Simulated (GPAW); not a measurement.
# Energy-loss spectra of AlP at finite momentum

Aim: the loss function of AlP against energy and momentum transfer, as electron energy-loss or inelastic X-ray scattering sees it. The cell comes from an older database entry, whose edges can differ from later determinations, mostly by under a per cent.

Method: DFT, PBE, plane-wave PAW (GPAW data sets), scalar-relativistic, RPA, finite momentum transfer, in GPAW 26.7.0.

The database entry behind the starting cell differs from later determinations by our own check (0.1 to 0.3 % short, probably kX units), so it need not match the best structure at ambient conditions.

## 1. Set-up

The structure is cubic, space group F-43m (No. 216). The conventional cell has a = 5.451 Å, b = 5.451 Å, c = 5.451 Å, α = 90.00°, β = 90.00°, γ = 90.00°. Nearest to P lie 4 Al at 2.36 Å. Nearest to Al lie 4 P at 2.36 Å. Farther neighbours are not listed.

## 2. Ground state

The self-consistent density comes first; it also tells whether there is a gap, which decides the occupations and the need for a Drude term.

This step: DFT, PBE, plane-wave PAW (GPAW data sets), scalar-relativistic, ground state (GPAW 26.7.0).

The input, gs.py:

```python
from ase import Atoms
from ase.dft.bandgap import bandgap
from gpaw import GPAW, PW, FermiDirac

atoms = Atoms(['P', 'Al'],
              cell=[[0.00000000, 2.72550000, 2.72550000],
                    [2.72550000, 0.00000000, 2.72550000],
                    [2.72550000, 2.72550000, 0.00000000]],
              scaled_positions=[[0.75000000, 0.75000000, 0.75000000],
                                [0.00000000, 0.00000000, 0.00000000]],
              pbc=[True, True, True])
atoms.calc = GPAW(mode=PW(450), xc='PBE', kpts={'size': (7, 7, 7), 'gamma': True},
                  occupations=FermiDirac(0.05), maxiter=150, txt='gs.txt')
print('energy (eV)', atoms.get_potential_energy())
print('Fermi level (eV)', atoms.calc.get_fermi_level())
print('valence electrons', atoms.calc.get_number_of_electrons())
print('gap (eV)', bandgap(atoms.calc, output=None)[0])
print('direct gap (eV)', bandgap(atoms.calc, direct=True, output=None)[0])
atoms.calc.write('gs.gpw')
```

Started as:

```
$ OMP_NUM_THREADS=1 python gs.py
```

Numbers of over 12 decimals in the logs are rounded to 6 here.

What it wrote:

```text
__  _  _
 | _ |_)|_||  |
 |__||  | ||/\| - 26.7.0

Versions:
  Python: 3.12.14
  ASE:    3.29.0
  Numpy:  2.5.5
  Scipy:  1.18.1
  Libxc:  7.0.0

Input parameters:
  mode=PW(ecut=450.000000),
  kpts=MonkhorstPack(size=(7, 7, 7), gamma=True),
  maxiter=150,
  occupations=Occupations(name='fermi-dirac', width=0.05, fixmagmom=False),
  xc=XC(name='PBE')

Diagonalizing LCAO Hamiltonian
Converting LCAO to pw mode

[...]
|          6 |         8.862 |     0.000 |
|          7 |         8.862 |     0.000 |

Gap: 1.696 eV
Transition (v -> c):
  (s=0, k=0, n=3, [0.00, 0.00, 0.00]) -> (s=0, k=16, n=4, [0.43, 0.43, 0.00])
Direct/indirect transitions are different
Direct gap: 3.343 eV
Transition at: (s=0, k=0, n=3, [0.00, 0.00, 0.00])

--- standard output ---
energy (eV) -10.322942
Fermi level (eV) 5.133097
valence electrons 8.0
gap (eV) 1.696201
direct gap (eV) 3.343292
[key lines of the parts left out:]
Converged in 8 steps
Free energy:     -10.322942
dipole moment: (-6.402237, -6.402237, -6.402237)  # |e|*Ang
```

It took 2.8 s on 1 thread of Arm Neoverse V2, shared host; peak memory 0.13 GiB.

This step gave:

- energy: -10.32 eV
- Fermi energy: 5.133 eV
- gap on the k-mesh: 1.696 eV
- direct gap on the mesh: 3.343 eV
- electrons: 8

There is a gap, 1.70 eV on this mesh (points off the mesh can give less).

## 3. Bands for the response

At the fixed density, many empty bands are solved on the mesh of the response, since the spectrum sums over them.

This step: DFT, PBE, plane-wave PAW (GPAW data sets), scalar-relativistic, bands at fixed density (GPAW 26.7.0).

The input, nscf.py:

```python
from ase.dft.bandgap import bandgap
from gpaw import GPAW, FermiDirac

calc = GPAW('gs.gpw').fixed_density(kpts={'size': (16, 16, 16), 'gamma': True}, nbands=32, convergence={'bands': 26},
                                    occupations=FermiDirac(0.001), txt='nscf.txt')
print('gap (eV)', bandgap(calc, output=None)[0])
print('direct gap (eV)', bandgap(calc, direct=True, output=None)[0])
print('top band over the Fermi level (eV)', min(calc.get_eigenvalues(kpt=k)[25] for k in range(len(calc.get_ibz_k_points()))) - calc.get_fermi_level())
calc.write('full.gpw', mode='all')
```

Started as:

```
$ OMP_NUM_THREADS=1 python nscf.py
```

What it wrote:

```text
Diagonalizing LCAO Hamiltonian
Converting LCAO to pw mode
convergence criteria:
- Maximum integral of absolute [eigenst]ate change: 4e-08 eV^2 / valence electron
maximum number of iterations: 150

SCF iterations
|iter     |      energy | eigst |  dens |
|iter:   1||             | +3.43 |       |
|iter:   2||             | +1.68 |       |
|iter:   3||             | -0.47 |       |
[...]
|iter:   7||             | -6.23 |       |
|iter:   8||             | -7.21 |       |
|iter:   9||             | -7.77c|       |
SCF steps: 9
  __  _  _
 | _ |_)|_||  |
 |__||  | ||/\| - 26.7.0

Versions:
  Python: 3.12.14
  ASE:    3.29.0
  Numpy:  2.5.5
  Scipy:  1.18.1
  Libxc:  7.0.0

Input parameters:
  mode=PW(ecut=450.000000),
  convergence={'bands': 26},
  gpts=array([20, 20, 20]),
  kpts=MonkhorstPack(size=(16, 16, 16), gamma=True),
  maxiter=150,
  nbands=32,
  occupations=Occupations(name='fermi-dirac', width=0.001, fixmagmom=False),
  parallel={},
  xc=XC(name='PBE')

--- standard output ---
gap (eV) 1.566568
direct gap (eV) 3.343292
top band over the Fermi level (eV) 28.354092
```

Run time: 48 s. Hardware: 1 thread; peak memory 0.22 GiB.

Read-outs, printed or worked out from the files:

```
gap on the k-mesh : 1.567 eV
```

## 4. Loss at finite momentum

The inverse dielectric function at finite momentum is what electrons and inelastic X-rays measure.

This step: DFT, PBE, plane-wave PAW (GPAW data sets), scalar-relativistic, RPA, finite momentum transfer (GPAW 26.7.0).

The input, eels.py:

```python
import numpy as np
from gpaw.response.df import DielectricFunction

df = DielectricFunction('full.gpw', frequencies={'type': 'nonlinear', 'domega0': 0.03, 'omega2': 8},
                        ecut=50,
                        eta=0.15,
                        nbands=26,
                        txt='df.txt')
for i, q_c in enumerate([[0.0000000000, 0.0000000000, 0.0625000000], [0.0000000000, 0.0000000000, 0.1250000000], [0.0000000000, 0.0000000000, 0.1875000000], [0.0000000000, 0.0000000000, 0.3750000000], [0.0000000000, 0.0000000000, 0.5000000000]]):
    df.get_eels_spectrum(xc='RPA', q_c=np.array(q_c), filename=f'eels_{i}.csv')
```

Started as:

```
$ OMP_NUM_THREADS=1 python eels.py
```

What it wrote:

```text
Using integrator: PointIntegrator
NonLinearFrequencyDescriptor(from 0.000 to 45.181 eV, 452 points)
Nonperiodic BCs:  [False False False]
Using integrator: PointIntegrator
NonLinearFrequencyDescriptor(from 0.000 to 45.181 eV, 452 points)
Nonperiodic BCs:  [False False False]

Calculating chi0 body with:
    Ground state adapter containing:
    Number of spins: 1
    Number of kpoints: 4096
    Number of irreducible kpoints: 145
    Number of completely occupied states: 4
    Number of partially occupied states: 4

    Linear response parametrization:
    q_c: [0.0, 0.0, 0.0625]
    Number of frequency points: 452
    Planewave cutoff: 50.0
    Number of bands: 26
    Number of planewaves: 27
    Broadening (eta): 0.15

Integrating chi0 body.

Symmetries of q_c:
    Direct symmetries (Uq -> q): 6
    Indirect symmetries (TUq -> q): 0
In total 6 allowed symmetries.

816 groups of equivalent kpoints. 80.078125% reduction.

Integral kind: spectral function
```

Elapsed: 49 s, on 1 thread; peak memory 0.23 GiB.

Read-outs, printed or worked out from the files:

* centre of weight of the strongest loss peak in the window: 16.86 eV

The momentum lies along (0.58, 0.58, -0.58); shown as far as the bands summed reach, 28 eV. Loss function −Im 1/ε(q,E) against energy loss; read off at these points:

```tsv
energy loss (eV)	q = 0.12 Å⁻¹	q = 0.25 Å⁻¹	q = 0.37 Å⁻¹	q = 0.75 Å⁻¹	q = 1.00 Å⁻¹
0.0	0	0	0	0	0
1.0	0.00139	0.00133	0.00125	9.8e-4	8.1e-4
2.0	0.00303	0.00289	0.00273	0.00217	0.00181
3.0	0.00566	0.00537	0.00546	0.00613	0.00478
4.0	0.0271	0.0242	0.0189	0.0142	0.0113
5.0	0.0661	0.0533	0.0451	0.0272	0.0205
6.0	0.0890	0.0907	0.0782	0.0495	0.0478
7.0	0.135	0.115	0.113	0.0808	0.0692
8.0	0.181	0.194	0.156	0.130	0.119
9.0	0.236	0.220	0.232	0.162	0.159
10.0	0.307	0.293	0.246	0.227	0.195
11.0	0.370	0.380	0.362	0.301	0.252
12.0	0.527	0.531	0.509	0.375	0.325
13.0	0.751	0.746	0.740	0.593	0.434
14.0	1.38	1.20	1.11	0.859	0.530
15.0	2.41	2.16	1.79	0.923	0.628
16.0	2.99	2.84	2.42	1.26	0.874
17.0	2.96	2.95	2.81	1.62	1.08
17.4	3.17	3.18	3.14	1.83	1.22
18.0	2.65	2.76	2.89	2.17	1.28
19.0	2.13	2.15	2.34	2.43	1.65
19.7	1.49	1.60	1.75	2.44	1.89
20.0	1.27	1.35	1.49	2.32	1.92
21.0	0.727	0.788	0.938	1.79	2.08
22.0	0.541	0.594	0.694	1.28	1.90
23.0	0.399	0.432	0.493	0.908	1.37
24.0	0.287	0.329	0.367	0.560	0.874
25.0	0.259	0.270	0.282	0.377	0.631
26.0	0.269	0.262	0.251	0.291	0.476
27.0	0.186	0.187	0.179	0.202	0.318
28.0	0.166	0.138	0.128	0.151	0.220
```

The loss function −Im 1/ε(q,E) (q = 0.12 Å⁻¹) has its highest peak at 17.4 eV.

## 5. Another setting tried

In this try the input is made faulty on purpose, to show what that does.

The input, eels.py:

```python
import numpy as np
from gpaw.response.df import DielectricFunction

df = DielectricFunction('full.gpw', frequencies={'type': 'nonlinear', 'domega0': 0.03, 'omega2': 8},
                        ecut=50,
                        eta=0.15,
                        nbands=26,
                        txt='df.txt')
for i, q_c in enumerate([[0.0137000000, 0.0000000000, 0.0000000000]]):
    df.get_eels_spectrum(xc='RPA', q_c=np.array(q_c), filename=f'eels_{i}.csv')
```

Started as:

```
$ OMP_NUM_THREADS=1 python eels.py
```

What it wrote:

```text
Using integrator: PointIntegrator
NonLinearFrequencyDescriptor(from 0.000 to 45.181 eV, 452 points)
Nonperiodic BCs:  [False False False]
Using integrator: PointIntegrator
NonLinearFrequencyDescriptor(from 0.000 to 45.181 eV, 452 points)
Nonperiodic BCs:  [False False False]

Calculating chi0 body with:
    Ground state adapter containing:
    Number of spins: 1
    Number of kpoints: 4096
    Number of irreducible kpoints: 145
    Number of completely occupied states: 4
    Number of partially occupied states: 4

    Linear response parametrization:
    q_c: [0.0137, 0.0, 0.0]
    Number of frequency points: 452
    Planewave cutoff: 50.0
    Number of bands: 26
    Number of planewaves: 27
    Broadening (eta): 0.15

Integrating chi0 body.

Symmetries of q_c:
    Direct symmetries (Uq -> q): 6
    Indirect symmetries (TUq -> q): 0
In total 6 allowed symmetries.

816 groups of equivalent kpoints. 80.078125% reduction.

Integral kind: spectral function

--- standard output ---
[traceback left out]
ValueError: Requested k-point is not on the grid. Please check that your q-points of interest are commensurate with the k-point grid.
```

It took 1.5 s on 1 thread; peak memory 0.21 GiB.

The input was rejected at the start.

The program's message: “ValueError: Requested k-point is not on the grid. Please check that your q-points of interest are commensurate with the k-point grid.”

The fault put into the input: a momentum transfer that is no difference of mesh points.

The base run's input doesn't have this fault.

## 6. What came out

| Quantity | Value |
| --- | --- |
| centre of weight of the strongest loss peak in the window (loss at finite momentum, q = 0.12 per Å) | 16.9 eV |

What this shows: At q = 0.12 Å⁻¹ the loss function has distinct maxima near 17.4 eV and 18.4 eV. Loss at finite momentum: the centre of weight of the main loss peak, taken over the points above half height, moves from 16.9 eV at q = 0.12 Å⁻¹ to 20.6 eV at 1.00 Å⁻¹. Heights and fine structure depend on the k-mesh and the broadening typed. The window ends at 28 eV, and stronger loss can lie above it. Excitons are missing, and the PBE gap sets the onset of loss too low as a rule. Besides steps told in other documents, this task had 1 run with a known fault of program or setting; those not told in a step above aren't shown.

[Machine, clock and banner lines and Python warnings are left out of the logs.]

[Logs are printed without paths, hosts, clocks, repeated set-up lines and the standing remarks that a program may print on its own settings, such as how far it seeks lower states.]

[Hosts, paths, dates, database ids (printed as entryN), source tags and the programs' standing remarks are cut or masked in the printed files.]
